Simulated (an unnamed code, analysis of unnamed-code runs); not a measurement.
# Preparing AlClO (Pmmn) as a host crystal, part 2 of 3

Aim: the runs on the perfect crystal AlClO (Pmmn) that a defect calculation needs first.

unnamed code; plane-wave PAW DFT, LDA; relaxation of the host's cell and atoms (the session's first sound run).

So far. Step 3 (Dielectric tensors of the host): The principal values of the electronic dielectric tensor are 2.94, 3.12 and 3.43. The principal values of the static dielectric tensor are 4.65, 5.08 and 9.45.

## (4) Primitive cell on a dense mesh

A dense mesh gives the host's converged energy, against which the supercell's sampling is tested.

This step: plane-wave PAW DFT, LDA; single point of the host's primitive cell on a dense mesh (unnamed code).

Contents of dense/input.yaml:

```yaml
crystal:
  lattice:
    - [3.1117884139, 0.0, 0.0]
    - [0.0, 3.5963347066, 0.0]
    - [0.0, 0.0, 7.647512039]
  atoms:
    - { symbol: Al, position: [0.5, 0.0, 0.8931245516] }
    - { symbol: Al, position: [0.0, 0.5, 0.1068754484] }
    - { symbol: Cl, position: [0.0, 0.0, 0.6754853163] }
    - { symbol: Cl, position: [0.5, 0.5, 0.3245146837] }
    - { symbol: O, position: [0.5, 0.5, 0.9498004005] }
    - { symbol: O, position: [0.0, 0.0, 0.0501995995] }
basis:
  ecutwfc: 420
  xc_grid: 2
hamiltonian:
  xc: lda
kpoints:
  mp_grid: { grid: [9, 8, 4] }
scf:
  occupations: { method: fermi_dirac, width: 0.01 }
  max_iter: 80
```

The run is started by

```sh
$ dft run input.yaml --threads 4 --pin off --max-ram 7536MiB --backend cpu --events-out ev --progress --plain --runs-dir out
```

Numbers of over 12 decimals in the logs are rounded to 6 here.

Output:

```text
[...]
Crystal: 6 atoms, lattice volume = 85.584 Å³
Basis set: ecut = 420 eV, 1659 PW (Γ), exchange–correlation on 48×50×108 points (8 copies of the dense FFT grid, shifted against one another)
Bands: 22, of which v1, the nominal top of the filled ones, is band 16 counted from 1 (15 counted from 0)
Symmetry: 8 space group operations
[...]
k-points: 75 of 288
[...]
SCF iter   1: F=—  HF=-4234.129995 eV  |F-HF|=—  |Δ(HF+E_count)|=         —  Δρ=1.09e-2  dr2=8.83e-2  ethr=1.77e-3  ⟨swp⟩=7.1  Hψ=9629  notcnv=0
[...]
SCF iter   7: F=-4234.102427 eV  HF=-4234.102427 eV  |F-HF|=1.03e-8  |Δ(HF+E_count)|=   3.86e-9  Δρ=6.05e-6  dr2=1.88e-8  ethr=3.13e-10  ⟨swp⟩=3.0  Hψ=3454  notcnv=0
SCF 1 converged in 7 iterations: F = -4234.102427 eV  dr2 = 1.88e-8
[...]
SCF converged after 7 iterations
Free energy (F): -4234.102427 eV
[...]
Internal energy: -4234.102427 eV  (E = F + TS)
E sigma→0 (E₀):  -4234.102427 eV
Fermi energy:    6.979829 eV
[...]
```

Wall time 1.1 s (4 threads of Intel Xeon Platinum 8488C (Sapphire Rapids), shared host); peak memory 0.54 GiB.

## (5) Self-consistent run

This step: plane-wave PAW DFT, LDA; single point of the defect-free supercell, a test of its k-points (unnamed code).

System of this step: AlClO (Pmmn). The cell holds 48 atoms: 16 Al, 16 Cl and 16 O. Its edges and angles: a = 9.511 Å, b = 9.511 Å, c = 7.648 Å, α = 90.0°, β = 90.0°, γ = 81.7°.

Contents of pristine.sampling/input.yaml:

```yaml
crystal:
  lattice:
    - [6.2235768279, 7.1926694132, 0.0]
    - [-6.2235768279, 7.1926694132, 0.0]
    - [0.0, 0.0, 7.647512039]
  atoms:
    - { symbol: Al, position: [0.125, 0.375, 0.8931245516] }
    - { symbol: Al, position: [0.375, 0.125, 0.8931245516] }
    - { symbol: Al, position: [0.125, 0.125, 0.1068754484] }
    - { symbol: Al, position: [0.375, 0.375, 0.1068754484] }
    - { symbol: Cl, position: [0.0, 0.0, 0.6754853163] }
    - { symbol: Cl, position: [0.25, 0.25, 0.6754853163] }
    - { symbol: Cl, position: [0.0, 0.25, 0.3245146837] }
    - { symbol: Cl, position: [0.25, 0.0, 0.3245146837] }
    - { symbol: O, position: [0.0, 0.25, 0.9498004005] }
    - { symbol: O, position: [0.25, 0.0, 0.9498004005] }
    - { symbol: O, position: [0.0, 0.0, 0.0501995995] }
    - { symbol: O, position: [0.25, 0.25, 0.0501995995] }
    - { symbol: Al, position: [0.125, 0.875, 0.8931245516] }
    - { symbol: Al, position: [0.375, 0.625, 0.8931245516] }
    - { symbol: Al, position: [0.125, 0.625, 0.1068754484] }
    - { symbol: Al, position: [0.375, 0.875, 0.1068754484] }
    - { symbol: Cl, position: [0.0, 0.5, 0.6754853163] }
    - { symbol: Cl, position: [0.25, 0.75, 0.6754853163] }
    - { symbol: Cl, position: [0.0, 0.75, 0.3245146837] }
    - { symbol: Cl, position: [0.25, 0.5, 0.3245146837] }
    - { symbol: O, position: [0.0, 0.75, 0.9498004005] }
    - { symbol: O, position: [0.25, 0.5, 0.9498004005] }
    - { symbol: O, position: [0.0, 0.5, 0.0501995995] }
    - { symbol: O, position: [0.25, 0.75, 0.0501995995] }
    - { symbol: Al, position: [0.625, 0.375, 0.8931245516] }
    - { symbol: Al, position: [0.875, 0.125, 0.8931245516] }
    - { symbol: Al, position: [0.625, 0.125, 0.1068754484] }
    - { symbol: Al, position: [0.875, 0.375, 0.1068754484] }
    - { symbol: Cl, position: [0.5, 0.0, 0.6754853163] }
    - { symbol: Cl, position: [0.75, 0.25, 0.6754853163] }
    - { symbol: Cl, position: [0.5, 0.25, 0.3245146837] }
    - { symbol: Cl, position: [0.75, 0.0, 0.3245146837] }
    - { symbol: O, position: [0.5, 0.25, 0.9498004005] }
    - { symbol: O, position: [0.75, 0.0, 0.9498004005] }
    - { symbol: O, position: [0.5, 0.0, 0.0501995995] }
    - { symbol: O, position: [0.75, 0.25, 0.0501995995] }
    - { symbol: Al, position: [0.625, 0.875, 0.8931245516] }
    - { symbol: Al, position: [0.875, 0.625, 0.8931245516] }
    - { symbol: Al, position: [0.625, 0.625, 0.1068754484] }
    - { symbol: Al, position: [0.875, 0.875, 0.1068754484] }
    - { symbol: Cl, position: [0.5, 0.5, 0.6754853163] }
    - { symbol: Cl, position: [0.75, 0.75, 0.6754853163] }
    - { symbol: Cl, position: [0.5, 0.75, 0.3245146837] }
    - { symbol: Cl, position: [0.75, 0.5, 0.3245146837] }
    - { symbol: O, position: [0.5, 0.75, 0.9498004005] }
    - { symbol: O, position: [0.75, 0.5, 0.9498004005] }
    - { symbol: O, position: [0.5, 0.5, 0.0501995995] }
    - { symbol: O, position: [0.75, 0.75, 0.0501995995] }
basis:
  ecutwfc: 420
  xc_grid: 2
hamiltonian:
  xc: lda
kpoints:
  mp_grid: { grid: [1, 1, 1] }
scf:
  occupations: { method: fermi_dirac, width: 0.01 }
  max_iter: 80
```

Output:

```text
[...]
Crystal: 48 atoms, lattice volume = 684.668 Å³
Basis set: ecut = 420 eV, 13393 PW (Γ), exchange–correlation on 128×128×108 points (8 copies of the dense FFT grid, shifted against one another)
Bands: 176, of which v1, the nominal top of the filled ones, is band 128 counted from 1 (127 counted from 0)
Symmetry: 64 space group operations
[...]
k-points: 1
[...]
SCF iter   1: F=—  HF=-33872.849737 eV  |F-HF|=—  |Δ(HF+E_count)|=         —  Δρ=1.08e-2  dr2=6.90e-1  ethr=1.77e-3  ⟨swp⟩=8.0  Hψ=904  notcnv=0  defer=20
[...]
SCF iter   6: F=-33872.630469 eV  HF=-33872.630469 eV  |F-HF|=2.45e-7  |Δ(HF+E_count)|=   1.12e-5  Δρ=9.09e-6  dr2=5.54e-7  ethr=2.67e-10  ⟨swp⟩=2.0  Hψ=409  notcnv=0
SCF 1 converged in 6 iterations: F = -33872.630469 eV  dr2 = 5.54e-7
[...]
SCF converged after 6 iterations
Free energy (F): -33872.630469 eV
[...]
Internal energy: -33872.630469 eV  (E = F + TS)
E sigma→0 (E₀):  -33872.630469 eV
Fermi energy:    6.959130 eV
[...]
```

Wall time 1.2 s (4 threads); peak memory 0.75 GiB.

Numbers from this step:

| Quantity | Value |
| --- | --- |
| energy over dense mesh | 0.003936 eV/atom |

## (6) Defect free supercell relaxed from its symmetric sites

This cell, the one that will hold the defects, is built from the relaxed host. Its coarser k-points can move the atoms a little, so it is relaxed from the symmetric sites, as the reference for the test of stability.

This step: plane-wave PAW DFT, LDA; relaxation of the defect-free supercell from its symmetric sites (unnamed code).

pristine.symmetric/input.yaml, as its differences from pristine.sampling/input.yaml of step 5:

```diff
@@ -64 +64,12 @@
   max_iter: 80
+output:
+  forces: true
+relax:
+  f_tol: 0.01
+  max_steps: 60
+  escape_saddle: false
+checkpoint:
+  write: "../pristine.symmetric.run"
+  compress: false
+  write_wavefunctions: false
+  write_every: 100000
```

Output:

```text
[...]
Crystal: 48 atoms, lattice volume = 684.668 Å³
Basis set: ecut = 420 eV, 13393 PW (Γ), exchange–correlation on 128×128×108 points (8 copies of the dense FFT grid, shifted against one another)
Bands: 176, of which v1, the nominal top of the filled ones, is band 128 counted from 1 (127 counted from 0)
Symmetry: 64 space group operations
[...]
k-points: 1
[...]
SCF iter   1: F=—  HF=-33872.849737 eV  |F-HF|=—  |Δ(HF+E_count)|=         —  Δρ=1.08e-2  dr2=6.90e-1  ethr=1.77e-3  ⟨swp⟩=8.0  Hψ=904  notcnv=0  defer=20
[...]
SCF iter   6: F=-33872.630469 eV  HF=-33872.630469 eV  |F-HF|=2.54e-7  |Δ(HF+E_count)|=   1.13e-5  Δρ=9.13e-6  dr2=5.49e-7  ethr=9.77e-10  ⟨swp⟩=3.0  Hψ=595  notcnv=0
SCF 1 converged in 6 iterations: F = -33872.630469 eV  dr2 = 5.49e-7
[...]
relax step   1: F+E_penalty+E_count = -33872.63046909 eV  Δ(F+E_penalty+E_count) = +0.000e0 eV  max|allowed force component| = 4.208e-2 eV/Å  Δτ_max = 0.0000 Å  (6 SCF iters, dr2 threshold 2.50e-6 eV, accepted)
[...]
relax step   2: F+E_penalty+E_count = -33872.63174592 eV  Δ(F+E_penalty+E_count) = -1.277e-3 eV  max|allowed force component| = 2.964e-2 eV/Å  Δτ_max = 0.0022 Å  (5 SCF iters, dr2 threshold 1.11e-7 eV, accepted)
SCF iter   1: F=—  HF=-33872.632306 eV  |F-HF|=—  |Δ(HF+E_count)|=         —  Δρ=3.05e-4  dr2=6.35e-4  ethr=1.49e-6  ⟨swp⟩=5.0  Hψ=413  notcnv=0  defer=40
[...]
SCF iter   5: F=-33872.632340 eV  HF=-33872.632340 eV  |F-HF|=4.95e-9  |Δ(HF+E_count)|=   8.86e-8  Δρ=2.18e-6  dr2=3.21e-8  ethr=3.91e-11  ⟨swp⟩=4.0  Hψ=559  notcnv=0
SCF 3 converged in 5 iterations: F = -33872.632340 eV  dr2 = 3.21e-8
relax step   3: F+E_penalty+E_count = -33872.63234018 eV  Δ(F+E_penalty+E_count) = -5.943e-4 eV  max|allowed force component| = 9.970e-3 eV/Å  Δτ_max = 0.0034 Å  (5 SCF iters, accepted)
SCF converged after 5 iterations
Free energy (F): -33872.632340 eV
[...]
Internal energy: -33872.632340 eV  (E = F + TS)
E sigma→0 (E₀):  -33872.632340 eV
Fermi energy:    6.959685 eV
[...]
--- Forces (eV/Å), atoms counted from 1 ---
  atom   1  Al     0.00000000     0.00000000    -0.00768799
  atom   2  Al     0.00000000     0.00000000    -0.00768799
  atom   3  Al    -0.00000000     0.00000000     0.00768799
  atom   4  Al    -0.00000000     0.00000000     0.00768799
  atom   5  Cl    -0.00000000     0.00000000    -0.00404723
  atom   6  Cl     0.00000000    -0.00000000    -0.00404723
  atom   7  Cl    -0.00000000     0.00000000     0.00404723
  atom   8  Cl     0.00000000    -0.00000000     0.00404723
  atom   9  O     -0.00000000     0.00000000    -0.00997009
  atom  10  O     -0.00000000    -0.00000000    -0.00997009
  atom  11  O      0.00000000    -0.00000000     0.00997009
  atom  12  O      0.00000000    -0.00000000     0.00997009
  atom  13  Al     0.00000000     0.00000000    -0.00768799
  atom  14  Al    -0.00000000     0.00000000    -0.00768799
  atom  15  Al     0.00000000    -0.00000000     0.00768799
  atom  16  Al    -0.00000000    -0.00000000     0.00768799
  atom  17  Cl    -0.00000000    -0.00000000    -0.00404723
  atom  18  Cl     0.00000000    -0.00000000    -0.00404723
  atom  19  Cl     0.00000000     0.00000000     0.00404723
  atom  20  Cl    -0.00000000     0.00000000     0.00404723
  atom  21  O     -0.00000000    -0.00000000    -0.00997009
  atom  22  O     -0.00000000     0.00000000    -0.00997009
  atom  23  O     -0.00000000    -0.00000000     0.00997009
  atom  24  O      0.00000000     0.00000000     0.00997009
  atom  25  Al     0.00000000    -0.00000000    -0.00768799
  atom  26  Al     0.00000000     0.00000000    -0.00768799
  atom  27  Al     0.00000000    -0.00000000     0.00768799
  atom  28  Al    -0.00000000     0.00000000     0.00768799
  atom  29  Cl    -0.00000000     0.00000000    -0.00404723
  atom  30  Cl    -0.00000000    -0.00000000    -0.00404723
  atom  31  Cl     0.00000000     0.00000000     0.00404723
  atom  32  Cl    -0.00000000    -0.00000000     0.00404723
  atom  33  O     -0.00000000     0.00000000    -0.00997009
  atom  34  O     -0.00000000     0.00000000    -0.00997009
  atom  35  O      0.00000000    -0.00000000     0.00997009
  atom  36  O      0.00000000    -0.00000000     0.00997009
  atom  37  Al     0.00000000     0.00000000    -0.00768799
  atom  38  Al     0.00000000     0.00000000    -0.00768799
  atom  39  Al     0.00000000    -0.00000000     0.00768799
  atom  40  Al    -0.00000000    -0.00000000     0.00768799
  atom  41  Cl     0.00000000    -0.00000000    -0.00404723
  atom  42  Cl    -0.00000000    -0.00000000    -0.00404723
  atom  43  Cl    -0.00000000     0.00000000     0.00404723
  atom  44  Cl     0.00000000     0.00000000     0.00404723
  atom  45  O     -0.00000000    -0.00000000    -0.00997009
  atom  46  O     -0.00000000     0.00000000    -0.00997009
  atom  47  O      0.00000000     0.00000000     0.00997009
  atom  48  O     -0.00000000     0.00000000     0.00997009
  max |Σ_I F_I| component: 1.56e-17 eV/Å
--- Relaxed structure (3 steps of the walk, 3 accepted, 0 SCFs on fresh bases) ---
  F+E_penalty+E_count = -33872.63234018 eV   max|allowed force component| = 9.970e-3 eV/Å
  atoms:
    - { symbol: Al, position: [0.125, 0.375, 0.893168] }
    - { symbol: Al, position: [0.375, 0.125, 0.893168] }
    - { symbol: Al, position: [0.125, 0.125, 0.106832] }
    - { symbol: Al, position: [0.375, 0.375, 0.106832] }
    - { symbol: Cl, position: [0, 0, 0.675158] }
    - { symbol: Cl, position: [0.25, 0.25, 0.675158] }
    - { symbol: Cl, position: [0.0, 0.25, 0.324842] }
    - { symbol: Cl, position: [0.25, 0.0, 0.324842] }
    - { symbol: O, position: [0.0, 0.25, 0.950417] }
    - { symbol: O, position: [0.25, 0.0, 0.950417] }
    - { symbol: O, position: [0, 0, 0.049583] }
    - { symbol: O, position: [0.25, 0.25, 0.049583] }
    - { symbol: Al, position: [0.125000, 0.875, 0.893168] }
    - { symbol: Al, position: [0.375000, 0.625, 0.893168] }
    - { symbol: Al, position: [0.125, 0.625, 0.106832] }
    - { symbol: Al, position: [0.375000, 0.875, 0.106832] }
    - { symbol: Cl, position: [0.0, 0.5, 0.675158] }
    - { symbol: Cl, position: [0.25, 0.75, 0.675158] }
    - { symbol: Cl, position: [0.0, 0.75, 0.324842] }
    - { symbol: Cl, position: [0.25, 0.5, 0.324842] }
    - { symbol: O, position: [0.0, 0.75, 0.950417] }
    - { symbol: O, position: [0.25, 0.5, 0.950417] }
    - { symbol: O, position: [0.0, 0.5, 0.049583] }
    - { symbol: O, position: [0.25, 0.75, 0.049583] }
    - { symbol: Al, position: [0.625, 0.375000, 0.893168] }
    - { symbol: Al, position: [0.875, 0.125000, 0.893168] }
    - { symbol: Al, position: [0.625, 0.125, 0.106832] }
    - { symbol: Al, position: [0.875, 0.375000, 0.106832] }
    - { symbol: Cl, position: [0.5, 0.0, 0.675158] }
    - { symbol: Cl, position: [0.75, 0.25, 0.675158] }
    - { symbol: Cl, position: [0.5, 0.25, 0.324842] }
    - { symbol: Cl, position: [0.75, 0.0, 0.324842] }
    - { symbol: O, position: [0.5, 0.25, 0.950417] }
    - { symbol: O, position: [0.75, 0.0, 0.950417] }
    - { symbol: O, position: [0.5, 0.0, 0.049583] }
    - { symbol: O, position: [0.75, 0.25, 0.049583] }
    - { symbol: Al, position: [0.625, 0.875, 0.893168] }
    - { symbol: Al, position: [0.875, 0.625, 0.893168] }
    - { symbol: Al, position: [0.625, 0.625, 0.106832] }
    - { symbol: Al, position: [0.875, 0.875, 0.106832] }
    - { symbol: Cl, position: [0.5, 0.5, 0.675158] }
    - { symbol: Cl, position: [0.75, 0.75, 0.675158] }
    - { symbol: Cl, position: [0.5, 0.75, 0.324842] }
    - { symbol: Cl, position: [0.75, 0.5, 0.324842] }
    - { symbol: O, position: [0.5, 0.75, 0.950417] }
    - { symbol: O, position: [0.75, 0.5, 0.950417] }
    - { symbol: O, position: [0.5, 0.5, 0.049583] }
    - { symbol: O, position: [0.75, 0.75, 0.049583] }
```

Wall time 3.5 s (4 threads); peak memory 0.79 GiB.

Hardly anything moved in the relaxation; the energy changed by under 0.2 meV an atom.

[end of part 2 of 3]

[Logs are printed without paths, hosts, clocks, repeated set-up lines and the standing remarks that a program may print on its own settings, such as how far it seeks lower states.]

[Hosts, paths, dates, database ids (printed as entryN), source tags and the programs' standing remarks are cut or masked in the printed files.]

[Runs of the host that timed out are not shown.]

[For some hosts the program warned that the k-mesh of the response run may be too coarse for force constants and the static dielectric constant; such warnings are not always shown.]
